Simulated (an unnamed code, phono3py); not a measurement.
Entries from a set of simulations; values are calculated unless marked as measured.

```
! title: Al2O3 (Corundum, R-3c): solver, mesh and scattering choices in phono3py
! method: DFT LDA, scalar-relativistic, plane waves, PAW; PAW set soft_1; phono3py on the unnamed code's force constants (and 1 further level or step)
! program: the unnamed code and phono3py 4.10.0
! settings of one run: third order supercell 2×2×2, 2×2×2 supercell, pair cutoff 3.44 Å, dipole term on, q-mesh of the transport sums 13×13×13, isotopes natural, solver RTA, delta function tetrahedron
! notes: The last step of the mesh series (9 to 11) moves κ at 300 K by +1.8 %, while the coarsest mesh gives 68 % of the densest value. A measured thermal conductivity near room temperature is 30 W/m/K (arXiv:1611.05714); the calculated 38.3 W/m/K differs by +28 %. Four-phonon, defect and boundary scattering, which are left out, would lower the calculated value; thermal expansion is left out too.
! κ at 300 K, RTA, natural isotopes, mesh 13×13×13: 38.3 W/m/K
! κ at 300 K, RTA, pure, mesh 13×13×13: 38.4 W/m/K
! κ at 300 K, with coherences, mesh 13×13×13: 38.9 W/m/K
! κ at 300 K, no dipole term, mesh 13×13×13: 30.4 W/m/K
CELL_PARAMETERS angstrom
2.36434 1.36505 4.29670
-2.36434 1.36505 4.29670
0.00000 -2.73011 4.29670
ATOMIC_POSITIONS crystal
Al 0.35198 0.35198 0.35198
Al 0.14802 0.14802 0.14802
Al 0.64802 0.64802 0.64802
Al 0.85198 0.85198 0.85198
O 0.55583 0.94417 0.25000
O 0.25000 0.55583 0.94417
O 0.94417 0.25000 0.55583
O 0.44417 0.05583 0.75000
O 0.75000 0.44417 0.05583
O 0.05583 0.75000 0.44417
```

Measured cost of this study's runs, whether or not they are used above (LDA, Al2O3, 10 atoms in the unit cell, supercell 2×2×2, third-order supercell 2×2×2), on shared hosts:

| program | run | k-mesh | cutoff | dense mesh | hardware | runs | wall time |
| --- | --- | --- | --- | --- | --- | --- | --- |
| unnamed code | finite-displacement phonons and thermal conductivity | 6×6×6 | 420 eV | 13×13×13 | 1 × NVIDIA GB200 (shared by up to 2 runs) with 18 threads of Arm Neoverse V2 | 1 | 11 min |
| phono3py | three-phonon scattering from given force constants | – | – | 13×13×13 | 8 threads of Intel Xeon at 2.70GHz | 9 | 4.4 to 6 min each |
| phono3py | three-phonon scattering from given force constants (altered settings) | – | – | 3×3×3 | 8 threads of Intel Xeon at 2.70GHz | 1 | 1.7 s |
| phono3py | three-phonon scattering from given force constants (altered settings) | – | – | 5×5×5 | 8 threads of Intel Xeon at 2.70GHz | 1 | 3.3 s |
| phono3py | three-phonon scattering from given force constants (altered settings) | – | – | 9×9×9 | 8 threads of Intel Xeon at 2.70GHz | 1 | 41 s |
| phono3py | three-phonon scattering from given force constants | – | – | 11×11×11 | 8 threads of Intel Xeon at 2.70GHz | 1 | 2.1 min |
| phono3py | three-phonon scattering from given force constants (altered settings) | – | – | 13×13×13 | 8 threads of Intel Xeon at 2.70GHz | 1 | 5.2 min |
| phono3py | three-phonon scattering from given force constants | – | – | 19×19×19 | 8 threads of Intel Xeon at 2.70GHz | 1 | 6.7 s |

Each time is that of one step. Some steps read the files of earlier runs, which need not all be listed here.

[Logs are printed without paths, hosts, clocks, repeated set-up lines and the standing remarks that a program may print on its own settings, such as how far it seeks lower states.]

[Hosts, paths, dates, database ids (printed as entryN), source tags and the programs' standing remarks are cut or masked in the printed files.]

[A step with changed settings may run another functional than the one named; its input shows which.]
